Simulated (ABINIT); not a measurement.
# A GW chain in ABINIT: CsI (Pm-3m), part 3 of 3

Aim: the G0W0 gap of CsI (Pm-3m) on PBE with spin-orbit coupling, step by step.

ABINIT 10.8.3; PBE and many-body steps on it, plane waves. Known limits of the many-body steps: not at the basis limit; screening head approximate; coarse k mesh.

So far. Step 4 (Empty states on the mesh, 2×2×2 mesh, 118 bands): On this mesh the gap is 3.638 eV. Step 5 (Screening, 2×2×2 mesh, 108 bands, screening to 98 eV): Local fields lower ε∞ by 15 %. On a Γ-centred mesh this coarse the value itself is usually too large, while a short band sum pulls it down.

## (6) Self-energy, 2×2×2 mesh, 108 bands, screening to 98 eV

The self-energy is evaluated for the states that the input lists, and the levels follow from it, in one-shot runs by the linearised quasiparticle equation.

This step: G0W0 on PBE with spin-orbit coupling, plane waves, norm-conserving pseudopotentials.

run.abi reads:

```
acell 3*1.0 Angstrom
rprim 
  4.566700000000 0.000000000000 0.000000000000
  0.000000000000 4.566700000000 0.000000000000
  0.000000000000 0.000000000000 4.566700000000
ntypat 2
znucl 55 53
natom 2
typat 1 2
xred 
  0.000000000000 0.000000000000 0.000000000000
  0.500000000000 0.500000000000 0.500000000000
pp_dirpath "pseudos"
pseudos "Cs.upf, I.upf"
ecut 31
nspinor 2
ngkpt 2 2 2
nshiftk 1
shiftk 0 0 0
kptopt 1
chksymbreak 0
istwfk *1
occopt 1
irdwfk 1
optdriver 4
nband 108
gwcalctyp 0
ecutsigx 31
symsigma 0
nkptgw 1
kptgw 
  0.0000000000 0.0000000000 0.0000000000
bdgw 
  13 22
ecuteps 3.6
irdscr 1
ppmodel 1
indata_prefix "in"
outdata_prefix "out"
tmpdata_prefix "tmp"
```

On the command line:

```
$ OMP_NUM_THREADS=1 mpirun -n 4 abinit run.abi > log
```

Numbers of over 12 decimals in the logs are rounded to 6 here.

What it wrote:

```text
.Version 10.8.3 of ABINIT. v10.8.2 released Aug 2026.

 Symmetries : space group Pm -3 m (#221); Bravais cP (primitive cubic)
[... echo of the input left out ...]
== DATASET  1 ==================================================================
-   mpi_nproc: 4, omp_nthreads: 1 (-1 if OMP is not activated)

--- !DatasetInfo
iteration_state: {dtset: 1, }
dimensions: {natom: 2, nkpt: 4, mband: 108, nsppol: 1, nspinor: 2, nspden: 1, mpw: 5400, }
cutoff_energies: {ecut:  31.0, pawecutdg:  -1.0, }
electrons: {nelect:   1.60000000E+01, charge:   0.00000000E+00, occopt:   1.00000000E+00, tsmear:   1.00000000E-02, }

 SIGMA: Calculation of the GW corrections

 Based on a program developped by R.W. Godby, V. Olevano, G. Onida, and L. Reining.
 Incorporated in ABINIT by V. Olevano, G.-M. Rignanese, and M. Torrent.
.Using double precision arithmetic ; gwpc =  8

[... cell and pseudopotentials left out ...]
--------------------------------------------------------------------------------

 ==== K-mesh for the wavefunctions ====
 Number of points in the irreducible wedge :     4
[... list of points left out ...]
 Together with 48 symmetry operations and time-reversal symmetry
 yields     8 points in the full Brillouin Zone.

 ==== Q-mesh for screening function ====
 Number of points in the irreducible wedge :     4
[... list of points left out ...]
 Together with 48 symmetry operations and time-reversal symmetry
 yields     8 points in the full Brillouin Zone.

 vcoul_init : cutoff-mode = AUXILIARY_FUNCTION
 q-points for optical limit:   1
     1)      0.000010    0.000020    0.000030
 setmesh: FFT mesh size selected  =    45x   45x   45
          total number of points  =        91125

 Number of electrons calculated from density =   16.0000; Expected =   16.0000
 average of density, n =  0.024895
 r_s =    2.1245
 omega_plasma =   15.2200 [eV]

 === KS Band Gaps ===
  >>>> For spin  1
   Minimum direct gap =   3.6383 [eV], located at k-point      :   0.0000  0.0000  0.0000
   Fundamental gap    =   3.6383 [eV], Top of valence bands at :   0.0000  0.0000  0.0000
                                       Bottom of conduction at :   0.0000  0.0000  0.0000
 SIGMA fundamental parameters:
 PLASMON POLE MODEL  1
 number of plane-waves for SigmaX                 5257
 number of plane-waves for SigmaC and W            203
 number of plane-waves for wavefunctions          5257
 number of bands                                   108
 number of independent spin polarizations            1
 number of spinorial components                      2
 number of k-points in IBZ                           4
 number of q-points in IBZ                           4
 number of symmetry operations                      48
 number of k-points in BZ                            8
 number of q-points in BZ                            8
 number of frequencies for dSigma/dE                 9
 frequency step for dSigma/dE [eV]                0.25
 number of omega for Sigma on real axis              0
 max omega for Sigma on real axis  [eV]           0.00
 zcut for avoiding poles [eV]                     0.10

 EPSILON^-1 parameters (SCR file):
 dimension of the eps^-1 matrix on file            203
 dimension of the eps^-1 matrix used               203
 number of plane-waves for wavefunctions          5257
 number of bands                                   108
 number of q-points in IBZ                           4
 number of frequencies                               2
 number of real frequencies                          1
 number of imag frequencies                          1

 matrix elements of self-energy operator (all in [eV])

 Perturbative Calculation

--- !SelfEnergy_ee
iteration_state: {dtset: 1, }
kpoint     : [   0.000,    0.000,    0.000, ]
spin       : 1
KS_gap     :    3.638
QP_gap     :    5.164
Delta_QP_KS:    1.526
data: !SigmaeeData |
     Band     E0 <VxcDFT>   SigX SigC(E0)      Z dSigC/dE  Sig(E)    E-E0       E
       13   1.627 -11.119 -13.980   1.974   0.805  -0.242 -11.833  -0.714   0.912
       14   1.627 -11.119 -13.965   1.973   0.805  -0.242 -11.821  -0.703   0.924
       15   1.627 -11.119 -14.009   1.982   0.805  -0.242 -11.849  -0.731   0.896
       16   1.627 -11.119 -13.981   1.976   0.805  -0.242 -11.832  -0.713   0.914
       17   5.265  -6.817  -2.885  -2.962   0.838  -0.193  -6.004   0.813   6.078
       18   5.265  -6.817  -2.885  -2.962   0.838  -0.193  -6.004   0.813   6.078
       19   5.569  -6.872  -3.052  -2.848   0.834  -0.200  -6.062   0.810   6.379
       20   5.569  -6.872  -3.052  -2.849   0.834  -0.199  -6.062   0.810   6.379
       21   5.569  -6.872  -3.052  -2.849   0.834  -0.199  -6.062   0.810   6.379
       22   5.569  -6.872  -3.052  -2.848   0.834  -0.199  -6.062   0.810   6.379

== END DATASET(S) ==============================================================
================================================================================

 -outvars: echo values of variables after computation  --------
           etotal      0.0000000000E+00
            nband         108
             nkpt           4
          spgroup         221
 [... the other variables as echoed above ...]

 Calculation completed.
```

Wall time 12 s (4 MPI ranks of Arm Neoverse V2, shared host); peak memory 0.96 GiB.

This step gave:

```
G0W0 gap on the points computed              : 5.154 eV
starting gap on the mesh                     : 3.638 eV
k of the valence top                         : 0, 0, 0
k of the conduction bottom                   : 0, 0, 0
Z at the valence top                         : 0.805
Z at the conduction bottom                   : 0.838
least direct G0W0 gap on the computed points : 5.154 eV
```

The gap on the mesh goes from 3.64 eV to 5.15 eV, a correction of +1.52 eV.

Limits: finite bands, cutoff and mesh; screening head approximate; coarse k mesh. v1 is the top filled band, c1 the lowest empty one. The levels before and after the correction (eV, zero at the valence-band top of each column):

|  | conduction bottom | valence top |
| --- | --- | --- |
| Kohn-Sham | 3.64 | 0.00 |
| G0W0 | 5.15 | 0.00 |

|  | level | energy (eV) |
| --- | --- | --- |
| Kohn-Sham | Γ v4 | 0.000 |
| Kohn-Sham | Γ v3 | 0.000 |
| Kohn-Sham | Γ v2 | 0.000 |
| Kohn-Sham | Γ v1 | 0.000 |
| Kohn-Sham | Γ c1-c2 | 3.638 |
| Kohn-Sham | Γ c3-c6 | 3.942 |
| G0W0 | Γ v4 | -0.012 |
| G0W0 | Γ v3 | 0.000 |
| G0W0 | Γ v2 | -0.028 |
| G0W0 | Γ v1 | -0.010 |
| G0W0 | Γ c1-c2 | 5.154 |
| G0W0 | Γ c3-c6 | 5.455 |

## (7) Where the time went

Times are wall times on 4 MPI ranks of Arm Neoverse V2, shared host, good to a factor of about two.

| step | time | share | memory (GiB) |
| --- | --- | --- | --- |
| ground state | 46 s | 21 % | 0.39 |
| bands along the symmetry lines | 82 s | 38 % | 0.41 |
| empty states on the mesh | 70 s | 32 % | 0.41 |
| screening | 8.9 s | 4 % | 0.93 |
| self-energy | 12 s | 5 % | 0.96 |

## (8) What came out

| Property | Result |
| --- | --- |
| PBE gap | 3.64 eV, direct |
| G0W0 gap on the mesh | 5.15 eV |
| GW settings | 2×2×2 mesh, 108 bands, screening to 98 eV, Godby-Needs plasmon pole |
| known limits | not at the basis limit; screening head approximate; coarse k mesh |

What this shows: G0W0 moves the gap on the mesh from 3.64 eV to 5.15 eV (+1.52 eV), with Z of 0.81 and 0.84 at the edges. Local fields lower the RPA ε∞ on this mesh from 4.14 to 3.50; a Γ-centred mesh this coarse tends to raise both, most where the direct gap is narrow, while a short band sum lowers them. Only 1 of the mesh's irreducible points was corrected, so a valley elsewhere could overtake. Bands and cutoff are finite, so the gap is not at the basis limit. The miss can reach some tenths of an eV and take either sign; the mesh is an error of its own. In the G0W0 run levels were corrected at 1 k point alone, so a gap called «on the mesh» is the least over those, and an edge elsewhere would be missed. The 2×2×2 mesh is coarse for this cell, which bears on the long-range parts of exchange and screening. The long-wavelength limit of the screening leaves out the non-local commutator, which shifts ε∞.

[Paths, hosts, dates, memory and timing lines, banners, echoed tables and standing remarks are left out of the program output.]

[Logs are printed without paths, hosts, clocks, repeated set-up lines and the standing remarks that a program may print on its own settings, such as how far it seeks lower states.]

[Runs of the session that timed out or met a known fault of the program may be left out.]

[Hosts, paths, dates, database ids (printed as entryN), source tags and the programs' standing remarks are cut or masked in the printed files.]

[G0W0 gaps are taken among the corrected bands and points alone; a level outside them can change the order at an edge.]

[Where the unnamed code stands beside ABINIT at settings called matched, ABINIT's density can come from a denser mesh and the files from another edition; pairs whose starting gaps differed by over 0.03 eV were left out, so agreement reads better than it is.]
